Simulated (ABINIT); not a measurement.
Two runs on BAs (F-43m).

The structure is cubic, space group F-43m (No. 216). The conventional cell has a = 4.777 Å, b = 4.777 Å, c = 4.777 Å, α = 90.00°, β = 90.00°, γ = 90.00°. B has 4 As at 2.07 Å nearest. Nearest to As lie 4 B at 2.07 Å. Farther neighbours are not listed.

```xyz
2
Lattice="0.0000 2.3885 2.3885 2.3885 0.0000 2.3885 2.3885 2.3885 0.0000" Properties=species:S:1:pos:R:3 pbc="T T T"
B     0.0000    0.0000    0.0000
As    1.1942    1.1942    1.1942
```

The cell and positions come from the Crystallography Open Database and are kept as given unless a step says otherwise.

The first (ABINIT, G0W0 on LDA, norm-conserving files, 6×6×6 mesh, 106 bands, screening to 179.6 eV, Godby-Needs plasmon pole) moved the gap on the mesh from 1.24 eV to 1.91 eV.

**Question.** What gap does the second give (ABINIT, G0W0 on LDA, norm-conserving files, 6×6×6 mesh, 106 bands, screening to 179.6 eV, contour deformation)?

1.93 eV, that is +0.02 eV from the first. These two treatments agree here; that need not hold for other pole counts or grids.

A denser mesh or path gives a starting gap of 1.15 eV: the GW mesh misses a band edge, so its gaps are not the fundamental one.

The many-body steps are scalar-relativistic: spin-orbit coupling is not in them.

Measured cost of this study's runs, whether or not they are used above (ABINIT, LDA, BAs, 2 atoms, cutoff 44 Ha), all on 8 MPI ranks of Arm Neoverse V2, shared host:

| run | k-mesh | bands | screening cutoff | frequencies | wall time |
| --- | --- | --- | --- | --- | --- |
| SCF | 8×8×8 | – | – | – | 7.4 s |
| states at fixed density | 6×6×6 | 114 | – | – | 28 s |
| screening | 6×6×6 | 106 | 6.6 Ha | plasmon pole | 65 s |
| G0W0 self-energy | 6×6×6 | 106 | 6.6 Ha | plasmon pole | 3 min |
| screening | 6×6×6 | 106 | 6.6 Ha | – | 5.3 min |
| G0W0 self-energy | 6×6×6 | 106 | 6.6 Ha | contour deformation | 2.1 min |

Each time is that of one step. Some steps read the files of earlier runs, which need not all be listed here.

[Paths, hosts, dates, memory and timing lines, banners, echoed tables and standing remarks are left out of the program output.]

[Logs are printed without paths, hosts, clocks, repeated set-up lines and the standing remarks that a program may print on its own settings, such as how far it seeks lower states.]

[Runs of the session that timed out or met a known fault of the program may be left out.]

[Hosts, paths, dates, database ids (printed as entryN), source tags and the programs' standing remarks are cut or masked in the printed files.]

[G0W0 gaps are taken among the corrected bands and points alone; a level outside them can change the order at an edge.]

[Where the unnamed code stands beside ABINIT at settings called matched, ABINIT's density can come from a denser mesh and the files from another edition; pairs whose starting gaps differed by over 0.03 eV were left out, so agreement reads better than it is.]
